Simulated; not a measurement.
## Collinear magnetic orders of EuGe3Rh

Does EuGe3Rh prefer parallel or opposed moments?

Main program and level: unnamed code; PBEsol with U = 7.8 eV on Eu f; plane-wave spin-polarised DFT, collinear, default PAW files, self-consistent single point.

Most raw output is cut from this account.

## Step 1: The structure

Symmetry: I4mm, No. 107, tetragonal system. The conventional cell has a = 4.410 Å, b = 4.410 Å, c = 10.070 Å, α = 90.00°, β = 90.00°, γ = 90.00°. Nearest to Eu lie 12 Ge at 3.23 to 3.41 Å and 5 Rh at 3.48 to 3.49 Å. Nearest to Ge lie 2 Rh at 2.44 Å and 6 Ge at 2.72 to 3.12 Å and 4 Eu at 3.29 to 3.41 Å. Ge has 1 Rh at 2.39 Å and 4 Ge at 2.72 Å and 4 Eu at 3.23 Å nearest. Nearest to Rh lie 5 Ge at 2.39 to 2.44 Å and 5 Eu at 3.48 to 3.49 Å. Farther neighbours are not listed.

## Step 2: Run 1 (ferro +)

The density is converged from the given moments; the state reached depends on that start.

All moments start parallel, the simplest order.

File input.yaml:

```yaml
crystal:
  lattice:
    - [-2.20491697, 2.20491697, 5.03500191]
    - [2.20491697, -2.20491697, 5.03500191]
    - [2.20491697, 2.20491697, -5.03500191]
  atoms:
    - { symbol: Eu, position: [0.00195683, 0.00195683, 0.0], spin: 7.0 }
    - { symbol: Ge, position: [0.24426867, 0.74426867, 0.5] }
    - { symbol: Ge, position: [0.74426867, 0.24426867, 0.5] }
    - { symbol: Ge, position: [0.58653914, 0.58653914, 0.0] }
    - { symbol: Rh, position: [0.3487667, 0.3487667, 0.0] }
magnetization:
  spin_polarized: true
kpoints:
  mp_grid: { grid: [14, 14, 14] }
hamiltonian:
  xc: pbesol
  hubbard:
    sites: [{ species: Eu, l: f, u_eff: 7.8 }]
    projectors: ortho-atomic
scf:
  occupations: { method: fermi_dirac, width: 0.1 }
  lower_state_search: "off"
checkpoint:
  write: ground.run
  compress: false
  write_wavefunctions: false
  write_every: 100000
```

The run is started by

```sh
dft run input.yaml --threads 4 --pin off --max-ram 8192MiB --backend cpu --events-out ev --progress --plain --runs-dir out
```

It took 2.3 min on 4 threads of Arm Neoverse V1, shared host; peak memory 2 GiB; 8.7 min of CPU time.

Site moment by atom:

```csv
atom,site moment (μB)
Eu1,6.92
Ge2,-0.01
Ge3,-0.01
Ge4,-0.01
Rh5,-0.03
```

The run ends ferromagnetic, with moments up to 6.92 μB.

## Step 3: Order 2, typed as antiferro q=(0,0,1/2) +−

Wavevectors q are in fractions of the reciprocal vectors of the first cell as typed.

Now an order with opposed moments, at the same cutoff and smearing.

This order needs a doubled cell of 10 atoms.

input.yaml, the sections that differ from step 2:

```yaml
crystal:
  lattice:
    - [-2.20491697, 2.20491697, 5.03500191]
    - [2.20491697, -2.20491697, 5.03500191]
    - [4.40983394, 4.40983394, -10.07000382]
  atoms:
    - { symbol: Eu, position: [0.00195683, 0.00195683, 0.0], spin: 7.0 }
    - { symbol: Eu, position: [0.00195683, 0.00195683, 0.5], spin: -7.0 }
    - { symbol: Ge, position: [0.24426867, 0.74426867, 0.25] }
    - { symbol: Ge, position: [0.24426867, 0.74426867, 0.75] }
    - { symbol: Ge, position: [0.74426867, 0.24426867, 0.25] }
    - { symbol: Ge, position: [0.74426867, 0.24426867, 0.75] }
    - { symbol: Ge, position: [0.58653914, 0.58653914, 0.0] }
    - { symbol: Ge, position: [0.58653914, 0.58653914, 0.5] }
    - { symbol: Rh, position: [0.3487667, 0.3487667, 0.0] }
    - { symbol: Rh, position: [0.3487667, 0.3487667, 0.5] }
kpoints:
  mp_grid: { grid: [14, 14, 7] }
# magnetization, hamiltonian, scf, checkpoint: as in step 2
```

The job ended after 4.3 min (4 threads; peak memory 5.7 GiB).

Site moment by atom:

```csv
atom,site moment (μB)
Eu1,6.92
Eu2,-6.92
Ge3,0.00
Ge4,0.00
Ge5,0.00
Ge6,0.00
Ge7,0.00
Ge8,0.00
Rh9,-0.01
Rh10,0.01
```

The run ends antiferromagnetic, with moments up to 6.92 μB, 0.407 meV an atom below the first run in free energy.

## Step 4: Run 3 (antiferro q=(1/2,1/2,1/2) +−)

A self-consistent run from these starting moments shows which magnetic state they lead to.

This order needs a doubled cell of 10 atoms.

This run holds the same structure in another cell (a 5.922 → 11.845 Å, b 5.922 → 10.070 Å, c 11.845 → 4.410 Å, α 136.3 → 90.0°, β 136.3 → 68.1°, γ 63.5 → 31.8°).

input.yaml, the sections that differ from step 3:

```yaml
crystal:
  lattice:
    - [-4.40983394, 4.40983394, 10.07000382]
    - [0.0, 0.0, 10.07000382]
    - [0.0, 4.40983394, 0.0]
  atoms:
    - { symbol: Eu, position: [0.0, 0.00195683, 0.0], spin: 7.0 }
    - { symbol: Eu, position: [0.5, 0.00195683, 0.0], spin: -7.0 }
    - { symbol: Ge, position: [0.5, 0.74426867, 0.5] }
    - { symbol: Ge, position: [0.0, 0.74426867, 0.5] }
    - { symbol: Ge, position: [0.0, 0.24426867, 0.5] }
    - { symbol: Ge, position: [0.5, 0.24426867, 0.5] }
    - { symbol: Ge, position: [0.0, 0.58653914, 0.0] }
    - { symbol: Ge, position: [0.5, 0.58653914, 0.0] }
    - { symbol: Rh, position: [0.0, 0.3487667, 0.0] }
    - { symbol: Rh, position: [0.5, 0.3487667, 0.0] }
kpoints:
  mp_grid: { grid: [7, 14, 14] }
# magnetization, hamiltonian, scf, checkpoint: as in step 3
```

Wall time 3.1 min (4 threads); peak memory 3.8 GiB; 12 min of CPU time.

Site moment by atom:

```csv
atom,site moment (μB)
Eu1,6.92
Eu2,-6.92
Ge3,-0.01
Ge4,0.01
Ge5,-0.01
Ge6,0.01
Ge7,0.00
Ge8,0.00
Rh9,0.00
Rh10,0.00
```

The run ends antiferromagnetic, with moments up to 6.92 μB, 0.462 meV an atom below the first run in free energy.

## Step 5: Order 4, typed as antiferro q=(0,1/2,0) +−

This order needs a doubled cell of 10 atoms.

This run holds the same structure in another cell (a 11.845 → 5.922 Å, b 10.070 → 11.845 Å, c 4.410 → 5.922 Å, α 90.0 → 136.3°, β 68.1 → 136.3°, γ 31.8 → 63.5°).

input.yaml, the sections that differ from step 4:

```yaml
crystal:
  lattice:
    - [-2.20491697, 2.20491697, 5.03500191]
    - [4.40983394, -4.40983394, 10.07000382]
    - [2.20491697, 2.20491697, -5.03500191]
  atoms:
    - { symbol: Eu, position: [0.00195683, 0.000978415, 0.0], spin: 7.0 }
    - { symbol: Eu, position: [0.00195683, 0.500978415, 0.0], spin: -7.0 }
    - { symbol: Ge, position: [0.24426867, 0.372134335, 0.5] }
    - { symbol: Ge, position: [0.24426867, 0.872134335, 0.5] }
    - { symbol: Ge, position: [0.74426867, 0.122134335, 0.5] }
    - { symbol: Ge, position: [0.74426867, 0.622134335, 0.5] }
    - { symbol: Ge, position: [0.58653914, 0.29326957, 0.0] }
    - { symbol: Ge, position: [0.58653914, 0.79326957, 0.0] }
    - { symbol: Rh, position: [0.3487667, 0.17438335, 0.0] }
    - { symbol: Rh, position: [0.3487667, 0.67438335, 0.0] }
kpoints:
  mp_grid: { grid: [14, 7, 14] }
# magnetization, hamiltonian, scf, checkpoint: as in step 4
```

Elapsed: 6.5 min, on 4 threads; peak memory 7.6 GiB.

Residual by cycle:

cycle, log10 residual and a bar from the least value:
```
        1        1.1 ##############################
        2        0.4 #########################
        3        0.0 #######################
        4       -0.7 ##################
        5       -1.7 ############
        6       -2.1 #########
        7       -3.3 #
        8       -3.5 
        9       -3.4 #
```

The run was cut off at its time limit.

After 9 cycles the residual stands at 4.1e-4.

The program's message: “Error: SIGTERM received: cancelled by the caller after 9 completed SCF iterations”

## Step 6: The states side by side

Lowest of the starts tried; no proof of the ground state. Ranking, by row:

```csv
typed order,final state,order kept,energy over the lowest (meV an atom),energy (meV a magnetic atom),largest moment (μB),net moment (μB a cell),atoms
"antiferro q=(1/2,1/2,1/2) +-",antiferromagnetic,yes,0,0,6.923,0,10
"antiferro q=(0,0,1/2) +-",antiferromagnetic,yes,0.055,0.274,6.925,0,10
ferro +,ferromagnetic,yes,0.462,2.31,6.918,7.005,5
```

## Step 7: Summary of results

| Item | Value |
| --- | --- |
| lowest state found | antiferromagnetic (typed antiferro q=(1/2,1/2,1/2) +−) |
| largest site moment in that state | 6.92 μB |
| net moment a cell in that state | 0 μB |
| next state | antiferromagnetic, 0.274 meV a magnetic atom higher |

What this shows: Of the runs that finished, the antiferromagnetic state from the start «antiferro q=(1/2,1/2,1/2) +−» lies lowest, with moments up to 6.92 μB, 0.27 meV a magnetic atom below the next, another antiferromagnetic state. The two lowest states lie so close that the mesh, the functional or spin–orbit coupling could swap them. The moments on Eu change by no more than 1 % between the orders, so they keep their size. Not in the ranking, since the run did not finish: «antiferro q=(0,1/2,0) +−».

To bear in mind: Only free energies at a smearing of 0.1 eV are compared; with states at the Fermi level the differences shift at zero width. Only 3 distinct collinear end states were compared; further patterns, canted and longer-period orders are not in the ranking. The cell is a computed entry of a database, at its computed volume; whether it is the phase that this substance takes at low temperature was not checked, so the results belong to this structure alone. The program's own search for lower states was off in the run that this rests on. The 4f shell is half filled, so it carries no orbital moment to first order.

[Logs and program files are shortened in this print: banners, set-up blocks, solver, clock and traceback lines can be left out without a mark of their own.]

[Logs are printed without paths, hosts, clocks, repeated set-up lines and the standing remarks that a program may print on its own settings, such as how far it seeks lower states.]

[Hosts, paths, dates, database ids (printed as entryN), source tags and the programs' standing remarks are cut or masked in the printed files.]

[Where a cell is said to come from a database of computed structures, the database is the Materials Project.]
